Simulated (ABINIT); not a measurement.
## Beyond one shot: KF (Pm-3m)

Aim: iterate the self-energy on KF (Pm-3m) and follow the gap from cycle to cycle.

Calculated with ABINIT 10.8.3; LDA and many-body steps on it, plane waves.

Report form: the programs' logs are mostly left out.

### Step 1. Set-up

It takes space group Pm-3m (No. 221, cubic). Conventional cell: a = 3.259 Å, b = 3.259 Å, c = 3.259 Å, α = 90.00°, β = 90.00°, γ = 90.00°. Nearest to K lie 8 F at 2.82 Å. F has 8 K at 2.82 Å nearest. Farther neighbours and most contacts between anions are not listed.

The cell and positions are those that the Materials Project relaxed with its own functionals (PBE, PBE+U or r2SCAN), kept fixed. This is not the form that KF usually takes at ambient conditions.

### Step 2. Empty states on the mesh, 4×4×4 mesh, 44 bands

This step: ABINIT 10.8.3; DFT, LDA, plane waves, norm-conserving pseudopotentials.

The sums over transitions need many empty states on a uniform mesh; this step solves for them.

The input, run.abi:

```
acell 3*1.0 Angstrom
rprim 
  3.258955000000 0.000000000000 0.000000000000
  0.000000000000 3.258955000000 0.000000000000
  0.000000000000 0.000000000000 3.258955000000
ntypat 2
znucl 19 9
natom 2
typat 1 2
xred 
  0.000000000000 0.000000000000 0.000000000000
  0.500000000000 0.500000000000 0.500000000000
pp_dirpath "pseudos"
pseudos "K.upf, F.upf"
ecut 36
ngkpt 4 4 4
nshiftk 1
shiftk 0 0 0
kptopt 1
chksymbreak 0
iscf -2
irdden 1
istwfk *1
nband 44
nbdbuf 4
tolwfr 1e-09
nstep 60
prtvol 0
indata_prefix "in"
outdata_prefix "out"
tmpdata_prefix "tmp"
```

The run is started by

```console
> OMP_NUM_THREADS=1 mpirun -n 4 abinit run.abi > log
```

Run time: 5.5 s. Hardware: 4 MPI ranks of Arm Neoverse V2, shared host; peak memory 0.27 GiB.

This step gave:

* gap: 5.937 eV
* k of the valence top: 0.5, 0.5, 0
* k of the conduction bottom: 0, 0, 0
* least direct gap: 5.988 eV
* k points computed: 10
* lowest point of the top converged band, above the valence top: 48.82 eV

On this mesh the gap is 5.937 eV.

The density comes from a self-consistent run that is not shown.

### Step 3. Screening, 4×4×4 mesh, 40 bands, screening to 106.1 eV

The RPA dielectric matrix is built and inverted for each q.

This step: RPA screening on LDA, plane waves, norm-conserving pseudopotentials.

run.abi, as its differences from that of step 2:

```diff
@@ -20,10 +20,11 @@
 chksymbreak 0
-iscf -2
-irdden 1
 istwfk *1
-nband 44
-nbdbuf 4
-tolwfr 1e-09
-nstep 60
-prtvol 0
+occopt 1
+irdwfk 1
+optdriver 3
+nband 40
+ecuteps 3.9
+inclvkb 2
+awtr 1
+symchi 1
 indata_prefix "in"
```

Run time: 5.5 s. Hardware: 4 MPI ranks; peak memory 0.47 GiB.

Numbers from this step:

```
ε∞ with local fields, on this mesh, along the program's q direction : 2.099
the same without local fields                                       : 2.297
plasma frequency                                                    : 25.25 eV
plane waves in the screening matrix                                 : 81
```

Local fields lower ε∞ by 9 %. On a Γ-centred mesh this coarse the value itself is usually too large, while a short band sum pulls it down.

### Step 4. G0W0

The self-energy is evaluated for the states that the input lists, and the levels follow from it, in one-shot runs by the linearised quasiparticle equation.

This step: G0W0 on LDA, plane waves, norm-conserving pseudopotentials.

run.abi, as its differences from that of step 3:

```diff
@@ -23,8 +23,17 @@
 irdwfk 1
-optdriver 3
+optdriver 4
 nband 40
+gwcalctyp 0
+ecutsigx 36
+symsigma 1
+nkptgw 2
+kptgw 
+  0.5000000000 0.5000000000 0.0000000000
+  0.0000000000 0.0000000000 0.0000000000
+bdgw 
+  6 10
+  6 11
 ecuteps 3.9
-inclvkb 2
-awtr 1
-symchi 1
+irdscr 1
+ppmodel 1
 indata_prefix "in"
```

Elapsed: 2.7 s, on 4 MPI ranks; peak memory 0.13 GiB.

Numbers from this step:

| Quantity | Value |
| --- | --- |
| G0W0 gap on the points computed | 9.954 eV |
| starting gap on the mesh | 5.937 eV |
| k of the valence top | 0.5, 0.5, 0 |
| k of the conduction bottom | 0, 0, 0 |
| Z at the valence top | 0.808 |
| Z at the conduction bottom | 0.889 |
| least direct G0W0 gap on the computed points | 10.01 eV |

The gap on the mesh goes from 5.94 eV to 9.95 eV, a correction of +4.02 eV.

### Step 5. evGW0, cycle 1

This step: evGW0 on LDA, plane waves, norm-conserving pseudopotentials.

run.abi, as its differences from that of step 4:

```diff
@@ -25,12 +25,28 @@
 nband 40
-gwcalctyp 0
+gwcalctyp 10
 ecutsigx 36
 symsigma 1
-nkptgw 2
+nkptgw 10
 kptgw 
+  0.0000000000 0.0000000000 0.0000000000
+  0.2500000000 0.0000000000 0.0000000000
+  0.5000000000 0.0000000000 0.0000000000
+  0.2500000000 0.2500000000 0.0000000000
+  0.5000000000 0.2500000000 0.0000000000
   0.5000000000 0.5000000000 0.0000000000
-  0.0000000000 0.0000000000 0.0000000000
+  0.2500000000 0.2500000000 0.2500000000
+  0.5000000000 0.2500000000 0.2500000000
+  0.5000000000 0.5000000000 0.2500000000
+  0.5000000000 0.5000000000 0.5000000000
 bdgw 
-  6 10
-  6 11
+  1 14
+  1 14
+  1 14
+  1 14
+  1 14
+  1 14
+  1 14
+  1 14
+  1 14
+  1 14
 ecuteps 3.9
```

Run time: 18 s. Hardware: 4 MPI ranks; peak memory 0.88 GiB; 71 s of CPU time.

Numbers from this step:

| Property | Result |
| --- | --- |
| quasiparticle gap on the mesh | 10.70 eV |
| gap of the density functional on the mesh | 5.937 eV |
| k of the valence top | 0.5, 0.5, 0 |
| k of the conduction bottom | 0, 0, 0 |
| Z at the valence top | 0.808 |
| Z at the conduction bottom | 0.889 |
| least direct quasiparticle gap on the computed points | 10.75 eV |

Against G0W0 in ABINIT (4×4×4 mesh, 40 bands, screening to 106.1 eV, Godby-Needs plasmon pole), the gap moves by +0.741 eV. This first cycle still uses the starting levels; it takes the full correction, at all points of the mesh, and its linearised value is 9.954 eV.

### Step 6. evGW0, cycle 2

The corrected levels of the last cycle go back in.

run.abi, as its differences from that of step 5:

```diff
@@ -54,2 +54,3 @@
 ppmodel 1
+irdqps 1
 indata_prefix "in"
```

Elapsed: 18 s, on 4 MPI ranks; peak memory 0.88 GiB.

Numbers from this step:

```yaml
quasiparticle_gap_on_the_mesh: 10.60 eV
gap_of_the_density_functional_on_the_mesh: 5.937 eV
k_of_the_valence_top: 0.5, 0.5, 0
k_of_the_conduction_bottom: 0, 0, 0
least_direct_quasiparticle_gap_on_the_computed_points: 10.66 eV
```

Against the cycle before, the gap moves by −0.093 eV.

### Step 7. evGW0, cycle 3

run.abi is that of step 6.

It took 18 s on 4 MPI ranks; peak memory 0.88 GiB; 71 s of CPU time.

This step gave:

| Property | Result |
| --- | --- |
| quasiparticle gap on the mesh | 10.60 eV |
| gap of the density functional on the mesh | 5.937 eV |
| k of the valence top | 0.5, 0.5, 0 |
| k of the conduction bottom | 0, 0, 0 |
| least direct quasiparticle gap on the computed points | 10.65 eV |

Against the cycle before, the gap moves by −0.005 eV.

### Step 8. Screening, 4×4×4 mesh, 40 bands, screening to 106.1 eV

This step: RPA screening on LDA, plane waves, norm-conserving pseudopotentials.

The input, run.abi:

```
acell 3*1.0 Angstrom
rprim 
  3.258955000000 0.000000000000 0.000000000000
  0.000000000000 3.258955000000 0.000000000000
  0.000000000000 0.000000000000 3.258955000000
ntypat 2
znucl 19 9
natom 2
typat 1 2
xred 
  0.000000000000 0.000000000000 0.000000000000
  0.500000000000 0.500000000000 0.500000000000
pp_dirpath "pseudos"
pseudos "K.upf, F.upf"
ecut 36
ngkpt 4 4 4
nshiftk 1
shiftk 0 0 0
kptopt 1
chksymbreak 0
istwfk *1
occopt 1
irdwfk 1
optdriver 3
nband 40
ecuteps 3.9
inclvkb 2
awtr 1
symchi 1
gwcalctyp 10
mbpt_sciss 5.403 eV
nqptdm 1
qptdm 
  0 0 0
indata_prefix "in"
outdata_prefix "out"
tmpdata_prefix "tmp"
```

It took 2.4 s on 4 MPI ranks; peak memory 0.12 GiB.

This step gave:

```
ε∞ with local fields, on this mesh, along the program's q direction : 1.808
the same without local fields                                       : 1.941
plasma frequency                                                    : 25.25 eV
plane waves in the screening matrix                                 : 81
```

This screening uses the functional's bands under a rigid shift, the mean opening of the cycle before.

### Step 9. Screening, 4×4×4 mesh, 40 bands, screening to 106.1 eV

This step: RPA screening on LDA from quasiparticle energies, plane waves, norm-conserving pseudopotentials.

run.abi, as its differences from that of step 8:

```diff
@@ -29,7 +29,15 @@
 symchi 1
+irdqps 1
 gwcalctyp 10
-mbpt_sciss 5.403 eV
-nqptdm 1
+nqptdm 9
 qptdm 
-  0 0 0
+  0.2500000000 0.0000000000 0.0000000000
+  0.5000000000 0.0000000000 0.0000000000
+  0.2500000000 0.2500000000 0.0000000000
+  0.5000000000 0.2500000000 0.0000000000
+  0.5000000000 0.5000000000 0.0000000000
+  0.2500000000 0.2500000000 0.2500000000
+  0.5000000000 0.2500000000 0.2500000000
+  0.5000000000 0.5000000000 0.2500000000
+  0.5000000000 0.5000000000 0.5000000000
 indata_prefix "in"
```

The input, mrgscr.stdin:

```
2
merged
q0_SCR
out_SCR
1
```

The run is started by

```console
> OMP_NUM_THREADS=1 mpirun -n 4 abinit run.abi > log; mrgscr < mrgscr.stdin
```

It took 4.8 s on 4 MPI ranks; peak memory 0.44 GiB; 19 s of CPU time.

This step gave:

| Quantity | Value |
| --- | --- |
| plasma frequency | 25.25 eV |
| plane waves in the screening matrix | 81 |

This screening reads the quasiparticle levels of the cycle before.

### Step 10. evGW, cycle 1

This step: evGW on LDA, plane waves, norm-conserving pseudopotentials.

run.abi, as its differences from that of step 9:

```diff
@@ -23,12 +23,10 @@
 irdwfk 1
-optdriver 3
+optdriver 4
 nband 40
-ecuteps 3.9
-inclvkb 2
-awtr 1
-symchi 1
-irdqps 1
 gwcalctyp 10
-nqptdm 9
-qptdm 
+ecutsigx 36
+symsigma 1
+nkptgw 10
+kptgw 
+  0.0000000000 0.0000000000 0.0000000000
   0.2500000000 0.0000000000 0.0000000000
@@ -42,2 +40,17 @@
   0.5000000000 0.5000000000 0.5000000000
+bdgw 
+  1 14
+  1 14
+  1 14
+  1 14
+  1 14
+  1 14
+  1 14
+  1 14
+  1 14
+  1 14
+ecuteps 3.9
+irdscr 1
+ppmodel 1
+irdqps 1
 indata_prefix "in"
```

The run is started by

```console
> OMP_NUM_THREADS=1 mpirun -n 4 abinit run.abi > log
```

It took 18 s on 4 MPI ranks; peak memory 0.88 GiB.

Numbers from this step:

- quasiparticle gap on the mesh: 11.68 eV
- gap of the density functional on the mesh: 5.937 eV
- k of the valence top: 0.5, 0.5, 0
- k of the conduction bottom: 0, 0, 0
- least direct quasiparticle gap on the computed points: 11.73 eV

Against G0W0 in ABINIT (4×4×4 mesh, 40 bands, screening to 106.1 eV, Godby-Needs plasmon pole), the gap moves by +1.724 eV.

### Step 11. Screening, 4×4×4 mesh, 40 bands, screening to 106.1 eV

This step: RPA screening on LDA, plane waves, norm-conserving pseudopotentials.

The input, run.abi:

```
acell 3*1.0 Angstrom
rprim 
  3.258955000000 0.000000000000 0.000000000000
  0.000000000000 3.258955000000 0.000000000000
  0.000000000000 0.000000000000 3.258955000000
ntypat 2
znucl 19 9
natom 2
typat 1 2
xred 
  0.000000000000 0.000000000000 0.000000000000
  0.500000000000 0.500000000000 0.500000000000
pp_dirpath "pseudos"
pseudos "K.upf, F.upf"
ecut 36
ngkpt 4 4 4
nshiftk 1
shiftk 0 0 0
kptopt 1
chksymbreak 0
istwfk *1
occopt 1
irdwfk 1
optdriver 3
nband 40
ecuteps 3.9
inclvkb 2
awtr 1
symchi 1
gwcalctyp 10
mbpt_sciss 6.513 eV
nqptdm 1
qptdm 
  0 0 0
indata_prefix "in"
outdata_prefix "out"
tmpdata_prefix "tmp"
```

The job ended after 2.4 s (4 MPI ranks; peak memory 0.12 GiB).

This step gave:

| Quantity | Value |
| --- | --- |
| ε∞ with local fields, on this mesh, along the program's q direction | 1.769 |
| the same without local fields | 1.893 |
| plasma frequency | 25.25 eV |
| plane waves in the screening matrix | 81 |

This screening uses the functional's bands under a rigid shift, the mean opening of the cycle before.

### Step 12. Screening, 4×4×4 mesh, 40 bands, screening to 106.1 eV

This step: RPA screening on LDA from quasiparticle energies, plane waves, norm-conserving pseudopotentials.

run.abi, as its differences from that of step 11:

```diff
@@ -29,7 +29,15 @@
 symchi 1
+irdqps 1
 gwcalctyp 10
-mbpt_sciss 6.513 eV
-nqptdm 1
+nqptdm 9
 qptdm 
-  0 0 0
+  0.2500000000 0.0000000000 0.0000000000
+  0.5000000000 0.0000000000 0.0000000000
+  0.2500000000 0.2500000000 0.0000000000
+  0.5000000000 0.2500000000 0.0000000000
+  0.5000000000 0.5000000000 0.0000000000
+  0.2500000000 0.2500000000 0.2500000000
+  0.5000000000 0.2500000000 0.2500000000
+  0.5000000000 0.5000000000 0.2500000000
+  0.5000000000 0.5000000000 0.5000000000
 indata_prefix "in"
```

mrgscr.stdin is that of step 9.

The run is started by

```console
> OMP_NUM_THREADS=1 mpirun -n 4 abinit run.abi > log; mrgscr < mrgscr.stdin
```

Wall time 4.8 s (4 MPI ranks); peak memory 0.44 GiB; 19 s of CPU time.

This step gave:

```
plasma frequency                    : 25.25 eV
plane waves in the screening matrix : 81
```

This screening reads the quasiparticle levels of the cycle before.

### Step 13. evGW, cycle 2

This step: evGW on LDA, plane waves, norm-conserving pseudopotentials.

run.abi, as its differences from that of step 12:

```diff
@@ -23,12 +23,10 @@
 irdwfk 1
-optdriver 3
+optdriver 4
 nband 40
-ecuteps 3.9
-inclvkb 2
-awtr 1
-symchi 1
-irdqps 1
 gwcalctyp 10
-nqptdm 9
-qptdm 
+ecutsigx 36
+symsigma 1
+nkptgw 10
+kptgw 
+  0.0000000000 0.0000000000 0.0000000000
   0.2500000000 0.0000000000 0.0000000000
@@ -42,2 +40,17 @@
   0.5000000000 0.5000000000 0.5000000000
+bdgw 
+  1 14
+  1 14
+  1 14
+  1 14
+  1 14
+  1 14
+  1 14
+  1 14
+  1 14
+  1 14
+ecuteps 3.9
+irdscr 1
+ppmodel 1
+irdqps 1
 indata_prefix "in"
```

The run is started by

```console
> OMP_NUM_THREADS=1 mpirun -n 4 abinit run.abi > log
```

It took 18 s on 4 MPI ranks; peak memory 0.88 GiB.

Numbers from this step:

```yaml
quasiparticle_gap_on_the_mesh: 11.82 eV
gap_of_the_density_functional_on_the_mesh: 5.937 eV
k_of_the_valence_top: 0.5, 0.5, 0
k_of_the_conduction_bottom: 0, 0, 0
least_direct_quasiparticle_gap_on_the_computed_points: 11.88 eV
```

Against the cycle before, the gap moves by +0.146 eV.

### Step 14. Screening, 4×4×4 mesh, 40 bands, screening to 106.1 eV

This step: RPA screening on LDA, plane waves, norm-conserving pseudopotentials.

The input, run.abi:

```
acell 3*1.0 Angstrom
rprim 
  3.258955000000 0.000000000000 0.000000000000
  0.000000000000 3.258955000000 0.000000000000
  0.000000000000 0.000000000000 3.258955000000
ntypat 2
znucl 19 9
natom 2
typat 1 2
xred 
  0.000000000000 0.000000000000 0.000000000000
  0.500000000000 0.500000000000 0.500000000000
pp_dirpath "pseudos"
pseudos "K.upf, F.upf"
ecut 36
ngkpt 4 4 4
nshiftk 1
shiftk 0 0 0
kptopt 1
chksymbreak 0
istwfk *1
occopt 1
irdwfk 1
optdriver 3
nband 40
ecuteps 3.9
inclvkb 2
awtr 1
symchi 1
gwcalctyp 10
mbpt_sciss 6.658 eV
nqptdm 1
qptdm 
  0 0 0
indata_prefix "in"
outdata_prefix "out"
tmpdata_prefix "tmp"
```

It took 2.4 s on 4 MPI ranks; peak memory 0.12 GiB.

Numbers from this step:

```
ε∞ with local fields, on this mesh, along the program's q direction : 1.764
the same without local fields                                       : 1.887
plasma frequency                                                    : 25.25 eV
plane waves in the screening matrix                                 : 81
```

This screening uses the functional's bands under a rigid shift, the mean opening of the cycle before.

### Step 15. Screening, 4×4×4 mesh, 40 bands, screening to 106.1 eV

This step: RPA screening on LDA from quasiparticle energies, plane waves, norm-conserving pseudopotentials.

run.abi, as its differences from that of step 14:

```diff
@@ -29,7 +29,15 @@
 symchi 1
+irdqps 1
 gwcalctyp 10
-mbpt_sciss 6.658 eV
-nqptdm 1
+nqptdm 9
 qptdm 
-  0 0 0
+  0.2500000000 0.0000000000 0.0000000000
+  0.5000000000 0.0000000000 0.0000000000
+  0.2500000000 0.2500000000 0.0000000000
+  0.5000000000 0.2500000000 0.0000000000
+  0.5000000000 0.5000000000 0.0000000000
+  0.2500000000 0.2500000000 0.2500000000
+  0.5000000000 0.2500000000 0.2500000000
+  0.5000000000 0.5000000000 0.2500000000
+  0.5000000000 0.5000000000 0.5000000000
 indata_prefix "in"
```

mrgscr.stdin is that of step 12.

The run is started by

```console
> OMP_NUM_THREADS=1 mpirun -n 4 abinit run.abi > log; mrgscr < mrgscr.stdin
```

The job ended after 4.8 s (4 MPI ranks; peak memory 0.44 GiB).

This step gave:

```
plasma frequency                    : 25.25 eV
plane waves in the screening matrix : 81
```

This screening reads the quasiparticle levels of the cycle before.

[end of part 1 of 2]

[Paths, hosts, dates, memory and timing lines, banners, echoed tables and standing remarks are left out of the program output.]

[Logs are printed without paths, hosts, clocks, repeated set-up lines and the standing remarks that a program may print on its own settings, such as how far it seeks lower states.]

[Runs of the session that timed out or met a known fault of the program may be left out.]

[Hosts, paths, dates, database ids (printed as entryN), source tags and the programs' standing remarks are cut or masked in the printed files.]

[G0W0 gaps are taken among the corrected bands and points alone; a level outside them can change the order at an edge.]

[Where the unnamed code stands beside ABINIT at settings called matched, ABINIT's density can come from a denser mesh and the files from another edition; pairs whose starting gaps differed by over 0.03 eV were left out, so agreement reads better than it is.]
